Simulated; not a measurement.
# Settings and their price: CmSe2 (P4/nmm) (54 atoms)

The cell holds 54 atoms: 18 Cm and 36 Se. Cell: a = 12.288 Å, b = 12.288 Å, c = 8.369 Å, α = 90.0°, β = 90.0°, γ = 90.0°. It derives from CmSe2 (P4/nmm), repeated 3×3×1. CmSe2, space group P4/nmm, structure from the Crystallography Open Database, 3 x 3 x 1 conventional cells; every coordinate displaced by a Gaussian of 0.04 Å.

Geometry: as in the input.

Reference run: Kohn-Sham DFT, PBE, PAW (set soft_2), plane waves, cutoff 420 eV, k-mesh 1×1×2, fermi-dirac smearing of 0.05 eV, spin polarised, started with 18 parallel moments, ending at -121.0 μB in the cell.

| Item | Value |
| --- | --- |
| r.m.s. force component | 0.2473 eV/Å |
| pressure | 2.09 GPa |
| gap (highest filled to lowest empty level) | 0.0637 eV |
| SCF cycles | 27 |
| time | 8.8 s on 1 × NVIDIA H100 80GB HBM3 with 6 threads of AMD EPYC 7R13 (Zen 3), shared host |

Variants, in no order:
A. functional BLYP
B. dispersion D4
C. own harder PAW set (940 eV)
D. support functions high
E. functional r2SCAN (500 eV)

In doubt: an open 5f shell, unless half filled, can sit in one of many states, so energies may not be the lowest and differences between runs may mislead; the hybrid run may have settled on a false gap or state (in some of the runs), so the values of those runs are not to be relied on.

Q: Order the variants from the smallest to the largest r.m.s. change of the forces.

D, C, B, A, E.

| variant | Δ force, r.m.s. (meV/Å) | share of r.m.s. force (%) |
| --- | --- | --- |
| D. support functions high | 0.266 | 0.108 |
| C. own harder PAW set (940 eV) | 0.607 | 0.245 |
| B. dispersion D4 | 12.0 | 4.85 |
| A. functional BLYP | 34.5 | 13.9 |
| E. functional r2SCAN (500 eV) | 66.2 | 26.8 |

In the spin-polarised runs the search for a state of lower energy was switched off. The run was spin polarised, started with 18 parallel moments, ending at -121.0 μB in the cell; that starting order needn't be the real material's, and it bears on forces, charges and levels.

[Hosts, paths, dates, database ids (printed as entryN), source tags and the programs' standing remarks are cut or masked in the printed files.]
